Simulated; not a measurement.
Entries from a set of simulations; values are calculated unless marked as measured.

## CmSi2 (I4_1/amd): electron–phonon coupling and resistivity

The structure is tetragonal, space group I4_1/amd (No. 141). Conventional cell: a = 3.940 Å, b = 3.940 Å, c = 13.882 Å, α = 90.00°, β = 90.00°, γ = 90.00°. Cm has 12 Si at 3.01 to 3.05 Å nearest. Nearest to Si lie 3 Si at 2.29 to 2.30 Å and 6 Cm at 3.01 to 3.05 Å. Farther neighbours are not listed.

```yaml
method: DFT PBE, scalar-relativistic, plane waves, PAW
program: unnamed code
settings_of_one_run: cutoff 420 eV, 6×6×6 k-mesh, Gaussian occupations, smearing width 0.15 eV, collinear spin, 12×12×12 scattering mesh, electron occupations off, masses initial Cm: 247.07 amu, 2×2×2 q-mesh, PAW set soft 2, starting moments 7 7 0 0 0 0 μB
cost: 6 runs, 2.3 h in all on 8 threads of Arm Neoverse N1, shared host (the runs of this entry)
notes: In doubt: an open 5f shell, unless half filled, can sit in one of many states, so energies may not be the lowest and differences between runs may mislead. The run is spin-polarised, with a total moment of 12.55 μB a cell (absolute 13.58). The program’s warnings: phonon interpolation lacks quadrupole term. The resistivity is not converged: the component that moves most changes by 25 % between the two finest meshes at 300 K. No spin–orbit coupling, which matters for Cm. The cell is held at the measured volume. In the run quoted no mode is imaginary at the wavevectors of the 2×2×2 mesh; wavevectors off that mesh are interpolated. Only scattering by harmonic phonons counts; impurities, grain boundaries, magnons and spin disorder and thermal expansion are left out. The magnetic order is the one started from and need not be the ground state. The volume is held at the measured value, where the last the program ground state gives a pressure of 6.5 GPa.
run: PBE, q 2×2×2, k 6×6×6, scattering 12×12×12
coupling_constant_lambda: spin up: 0.365; spin down: 0.402
log_mean_phonon_energy_omega_log: spin up: 16.1 meV; spin down: 21.7 meV
states_at_the_fermi_level: spin up: 1.17 states/eV/spin/cell; spin down: 2.67 states/eV/spin/cell
resistivity_at_300_k: 21.8, 21.8, 18.5 μΩ cm (xx, yy, zz)
drude_plasma_energy: spin up: 3.15, 3.15, 2.94 eV (xx, yy, zz); spin down: 2.96, 2.96, 3.65 eV (xx, yy, zz)
resistivity_times_mean_free_path: 13.8, 13.8, 10.8 × 10⁻¹⁶ Ω m² (xx, yy, zz)
hall_coefficient_at_300_k: -17, -17, -19 (field along x, y, z) × 10⁻¹¹ m³/C
change_between_its_two_finest_scattering_meshes: λ 1 %, resistivity at 300 K 25 %
time_of_that_run: 19 min
```

On the last rung that gave a resistivity at the base settings (q 2×2×2, k 6×6×6, scattering 12×12×12), CmSi2 (I4_1/amd) has λ = 0.39 and a phonon-limited resistivity of 20.7 μΩ cm at 300 K. The coupling is moderate (λ = 0.39), so phonons raise the electrons' mass at the Fermi surface by about 39 % in the mean of the spin channels, weighted by their densities of states.

[Logs are printed without paths, hosts, clocks, repeated set-up lines and the standing remarks that a program may print on its own settings, such as how far it seeks lower states.]

[Hosts, paths, dates, database ids (printed as entryN), source tags and the programs' standing remarks are cut or masked in the printed files.]
